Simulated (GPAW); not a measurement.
# Near-edge structure at the Al K edge of AlP (F-43m)

Aim: the dependence of the Al K near-edge features of AlP (F-43m) on volume.

Method: X-ray absorption from dipole matrix elements to empty bands, plane-wave PAW LDA, in GPAW 26.7.0.

The database entry behind the starting cell differs from later determinations by our own check (0.1 to 0.3 % short, probably kX units), so it need not match the best structure at ambient conditions.

## (1) The structure

It takes space group F-43m (No. 216, cubic). The conventional cell has a = 5.451 Å, b = 5.451 Å, c = 5.451 Å, α = 90.00°, β = 90.00°, γ = 90.00°. Nearest to P lie 4 Al at 2.36 Å. Nearest to Al lie 4 P at 2.36 Å. Farther neighbours are not listed.

Coordinates:

```cif
data_structure
_symmetry_space_group_name_H-M 'P 1'
_symmetry_Int_Tables_number 1
_cell_length_a 3.8544
_cell_length_b 3.8544
_cell_length_c 3.8544
_cell_angle_alpha 60.000
_cell_angle_beta 60.000
_cell_angle_gamma 60.000
_cell_volume 40.49
loop_
_atom_site_label
_atom_site_type_symbol
_atom_site_fract_x
_atom_site_fract_y
_atom_site_fract_z
_atom_site_occupancy
P1 P 0.75000 0.75000 0.75000 1
Al2 Al 0.00000 0.00000 0.00000 1
```

## (2) Ground state of the crystal

A plain self-consistent run shows whether there is a gap, which decides the set-up of the core-hole run.

scf.py

```python
import numpy as np
from ase import Atoms
from ase.parallel import parprint, paropen
from gpaw import GPAW, PW, FermiDirac, Mixer, MixerDif, setup_paths
from gpaw.test import gen
setup_paths.insert(0, '.')
gen('Al', name='nch1s', xcname='LDA', corehole=(1, 0, 0), write_xml=True)
from gpaw.mpi import world
world.barrier()

atoms = Atoms('PAl',
    cell=[[0, 2.7255, 2.7255],
     [2.7255, 0, 2.7255],
     [2.7255, 2.7255, 0]],
    scaled_positions=[[0.75, 0.75, 0.75],
     [0, 0, 0]],
    pbc=True)
atoms.calc = calc = GPAW(legacy_gpaw=True, mode=PW(430, force_complex_dtype=True), xc='LDA', setups={1: 'nch1s'},
    kpts={'size': (8, 8, 8), 'gamma': True}, occupations=FermiDirac(0.05),
    charge=0, mixer=Mixer(0.1, 5, 50), maxiter=150,
    convergence={'density': 0.0001, 'eigenstates': 1e-6}, txt='scf.txt')
energy = atoms.get_potential_energy() + calc.get_reference_energy()
ef = calc.get_fermi_level()
out = dict(energy=energy, fermi=ef, forces=atoms.get_forces().tolist())
parprint(f'all-electron energy {energy:.4f} eV, Fermi level {ef:.4f} eV')
ev = np.array([[calc.get_eigenvalues(k, s) for k in range(len(calc.get_ibz_k_points()))] for s in range(calc.get_number_of_spins())])
out['homo'], out['lumo'], out['counts'] = ev[ev < ef].max(), ev[ev > ef].min(), sorted(set((ev < ef).sum((0, 2)).tolist()))
out['filled'] = (ev[:, 0] < ef).sum(1).tolist()
import json
with paropen('out.json', 'w') as f:
    json.dump(out, f)
```

Command:

```console
OMP_NUM_THREADS=1 mpirun -n 4 gpaw python scf.py
```

Numbers of over 12 decimals in the logs are rounded to 6 here.

The log of the run:

```text
Input parameters:
  convergence: {density: 0.0001,
                eigenstates: 1e-06}
  kpts: {gamma: True,
         size: (8, 8, 8)}
  maxiter: 150
  mixer: {backend: pulay,
          beta: 0.1,
          method: separate,
          nmaxold: 5,
          weight: 50}
  mode: {ecut: 430.0,
         force_complex_dtype: True,
         name: pw}
  occupations: {fixmagmom: False,
                name: fermi-dirac,
                width: 0.05}
  setups: {1: nch1s}

Initialize ...

[... PAW data sets ...]

Reference energy: -15851.027121  # eV

Spin-paired calculation

[... convergence settings ...]
Symmetries present (total): 24
  [... symmetry matrices ...]

512 k-points: 8 x 8 x 8 Monkhorst-Pack grid + [1/16,1/16,1/16]
29 k-points in the irreducible part of the Brillouin zone
       k-points in crystal coordinates                weights
   0:     0.00000000    0.00000000    0.00000000          1/512
   1:     0.12500000    0.12500000    0.00000000          6/512
   2:     0.12500000    0.12500000    0.12500000          8/512
   3:     0.25000000    0.12500000    0.12500000         12/512
   4:     0.25000000    0.25000000    0.00000000          6/512
   5:     0.25000000    0.25000000    0.12500000         24/512
   6:     0.25000000    0.25000000    0.25000000          8/512
   7:     0.37500000    0.25000000   -0.37500000         24/512
   8:     0.37500000    0.25000000    0.12500000         24/512
   9:     0.37500000    0.25000000    0.25000000         24/512
          ...
  28:     0.50000000    0.50000000    0.50000000          4/512

Wave functions: Plane wave expansion
  Cutoff energy: 430.000 eV
  Number of coefficients (min, max): 790, 869
  Pulay-stress correction: 0.000000 eV/Ang^3 (de/decut=0.000000)
  Using FFTW library
  Wavefunction extrapolation:
    Improved wavefunction reuse through dual PAW basis

Occupation numbers: Fermi-Dirac:
  width: 0.0500  # eV

Eigensolver
   Davidson(niter=2)

Densities:
  Coarse grid: 20*20*20 grid
  Fine grid: 40*40*40 grid
  Total Charge: 0.000000

Density mixing:
  Method: separate
  Backend: pulay
  Linear mixing parameter: 0.1
  old densities: 5
  Width of damping distribution: 1.1
  Damping of long wavelength oscillations: 50

[... Hamiltonian set-up ...]
Number of atoms: 2
Number of atomic orbitals: 8
Number of bands in calculation: 8
Number of valence electrons: 8
Bands to converge: occupied

... initialized

Initializing position-dependent things.

Density initialized from atomic densities
Creating initial wave functions:
  8 bands from LCAO basis set

                    P

       Al

Atomic positions and initial magnetic moments

Positions:
   0 P      4.088250    4.088250    4.088250    ( 0.0000,  0.0000,  0.0000)
   1 Al     0.000000    0.000000    0.000000    ( 0.0000,  0.0000,  0.0000)

Unit cell:
           periodic     x           y           z      points  spacing
  1. axis:    yes    0.000000    2.725500    2.725500    20     0.1574
  2. axis:    yes    2.725500    0.000000    2.725500    20     0.1574
  3. axis:    yes    2.725500    2.725500    0.000000    20     0.1574

  Lengths:   3.854439   3.854439   3.854439
  Angles:   60.000000  60.000000  60.000000

Effective grid spacing dv^(1/3) = 0.1717

iter:   1   -11.696081
iter:   2   -11.597651   -1.89  -0.77
iter:   3   -11.398882   -1.58  -0.82
iter:   4   -11.392879   -3.24  -1.25
iter:   5   -11.391269   -2.97  -1.31
iter:   6   -11.389655c  -3.49  -1.83
iter:   7   -11.388610c  -4.16  -2.11
iter:   8   -11.388511c  -5.08  -2.62
iter:   9   -11.388510c  -5.71  -3.21
iter:  10   -11.388510c  -6.96c -3.42
iter:  11   -11.388509c  -6.73c -3.56
iter:  12   -11.388509c  -8.27c -4.60c

Converged after 12 iterations.

Dipole moment: (2.890643, 2.890643, 2.890643) |e|*Ang

Energy contributions relative to reference atoms: (reference = -15851.027121)

Kinetic:        +15.118406
Potential:      -13.305565
External:        +0.000000
XC:             -13.182674
Entropy (-ST):   -0.000000
Local:           -0.018676
SIC:             +0.000000
--------------------------
Free energy:    -11.388509
Extrapolated:   -11.388509

Showing only first 2 kpts
 Kpt  Band  Eigenvalues  Occupancy
  0     2      4.12027    2.00000
  0     3      4.12027    2.00000
  0     4      7.27578    0.00000
  0     5      8.60062    0.00000

  1     2      3.63902    2.00000
  1     3      3.63902    2.00000
  1     4      7.96808    0.00000
  1     5      8.39736    0.00000

Fermi level: 4.84853

Gap: 1.437 eV
Transition (v -> c):
  (s=0, k=0, n=3, [0.00, 0.00, 0.00]) -> (s=0, k=24, n=4, [0.50, 0.50, 0.00])
Direct/indirect transitions are different
Direct gap: 3.156 eV
Transition at: (s=0, k=0, n=3, [0.00, 0.00, 0.00])

Forces in eV/Ang:
  0 P     0.00000   -0.00000    0.00000
  1 Al   -0.00000    0.00000    0.00000
Scalar-relativistic atomic LDA calculation for Al (Aluminium, Z=13)
Core hole in 1s state (1s occupation: 2.0)
450 radial gridpoints.
|------------------------------------------------|
|------------------------------------------------|
[... the atom generator's iteration count ...]

Energy contributions:
-------------------------
Kinetic:     +241.907748
XC:           -17.475820
Potential:   -466.184455
-------------------------
Total:       -241.752526

state      eigenvalue         ekin         rmax
-----------------------------------------------
1s^2.0 :   -55.275624    79.068605        0.079
2s^2.0 :    -3.950529    10.716381        0.498
2p^6.0 :    -2.562254     9.904148        0.428
3s^2.0 :    -0.287726     1.129441        2.062
3p^1.0 :    -0.102289     0.654006        2.636
-----------------------------------------------
(units: Bohr and Hartree)

Generating PAW setup
Kinetic energy of the core from tauc = 239.438228
Cutoffs:
rc(s)=2.050
rc(p)=2.050
rc(d)=2.050
rc(vbar)=1.845
rc(comp)=2.050
rc(nct)=2.050

Kinetic energy of the core states: 238.994859
Charge: 0.0
Core electrons: 10.0
Valence electrons: 3.0
Pseudo-core charge: 0.393537
Shape function alpha=2.380
Pseudo-electron charge 3.499916
state    eigenvalue         norm
--------------------------------
3s(2) :    -0.287726     1.053448
*s    :     0.712274
3p(1) :    -0.102289     0.999482
*p    :     0.897711
*d    :     0.000000
--------------------------------

Diagonalizing with gridspacing h=0.050

state   all-electron     PAW
-------------------------------
3s:      -0.287726    -0.287811
3p:      -0.102289    -0.102345
*d:                    0.027274
*f:                    0.064816
-------------------------------
all-electron energy -15862.4156 eV, Fermi level 4.8485 eV
```

The job ended after 3.5 s (4 MPI ranks of Arm Neoverse V1, shared host; peak memory 0.16 GiB).

The mesh shows a gap of 1.44 eV, so the hole is first treated in a charged cell, without the excited electron.

## (3) Supercell without a hole, the energy reference

The photon energy needs a difference of total energies, so the cell and mesh of the coming hole run are first run without a hole.

scf.py: that of step 2 with these lines changed.

```diff
@@ -10,11 +10,17 @@
 
-atoms = Atoms('PAl',
-    cell=[[0, 2.7255, 2.7255],
-     [2.7255, 0, 2.7255],
-     [2.7255, 2.7255, 0]],
-    scaled_positions=[[0.75, 0.75, 0.75],
-     [0, 0, 0]],
+atoms = Atoms('P4Al4',
+    cell=[[0, -5.451, 0],
+     [-5.451, 0, 0],
+     [0, 0, -5.451]],
+    scaled_positions=[[0.25, 0.25, 0.25],
+     [0.75, 0.25, 0.75],
+     [0.25, 0.75, 0.75],
+     [0.75, 0.75, 0.25],
+     [0, 0, 0],
+     [0.5, 0, 0.5],
+     [0, 0.5, 0.5],
+     [0.5, 0.5, 0]],
     pbc=True)
-atoms.calc = calc = GPAW(legacy_gpaw=True, mode=PW(430, force_complex_dtype=True), xc='LDA', setups={1: 'nch1s'},
-    kpts={'size': (8, 8, 8), 'gamma': True}, occupations=FermiDirac(0.05),
+atoms.calc = calc = GPAW(legacy_gpaw=True, mode=PW(430, force_complex_dtype=True), xc='LDA', setups={4: 'nch1s'},
+    kpts={'size': (3, 3, 3), 'gamma': True}, occupations=FermiDirac(0.02),
     charge=0, mixer=Mixer(0.1, 5, 50), maxiter=150,
```

The log of the run:

```text
Input parameters:
  convergence: {density: 0.0001,
                eigenstates: 1e-06}
  kpts: {gamma: True,
         size: (3, 3, 3)}
  maxiter: 150
  mixer: {backend: pulay,
          beta: 0.1,
          method: separate,
          nmaxold: 5,
          weight: 50}
  mode: {ecut: 430.0,
         force_complex_dtype: True,
         name: pw}
  occupations: {fixmagmom: False,
                name: fermi-dirac,
[...]
--------------------------------
3s(2) :    -0.287726     1.053448
*s    :     0.712274
3p(1) :    -0.102289     0.999482
*p    :     0.897711
*d    :     0.000000
--------------------------------

Diagonalizing with gridspacing h=0.050

state   all-electron     PAW
-------------------------------
3s:      -0.287726    -0.287811
3p:      -0.102289    -0.102345
*d:                    0.027274
*f:                    0.064816
-------------------------------
all-electron energy -63449.6233 eV, Fermi level 4.6085 eV
[key lines of the parts left out:]
Converged after 12 iterations.
Dipole moment: (-0.000000, -0.000000, -0.000000) |e|*Ang
Free energy:    -45.514812
Fermi level: 4.60847
```

Wall time 4.6 s (4 MPI ranks); peak memory 0.2 GiB.

Reference energy: -63449.623 eV with the cores included.

(Part 1 of 3 ends here.)

[Banner, clock and machine lines of the logs are left out without a mark of their own.]

[Logs are printed without paths, hosts, clocks, repeated set-up lines and the standing remarks that a program may print on its own settings, such as how far it seeks lower states.]

[Hosts, paths, dates, database ids (printed as entryN), source tags and the programs' standing remarks are cut or masked in the printed files.]

[Lists of maxima count a maximum above −3 eV only where it reaches 4 % of the highest in the window and stands out from its surroundings by 2 % of it (1.5 % where it reaches 55 %); shoulders and weaker maxima are passed over, and of the rest the first, up to two pre-edge ones and the few strongest are named.]
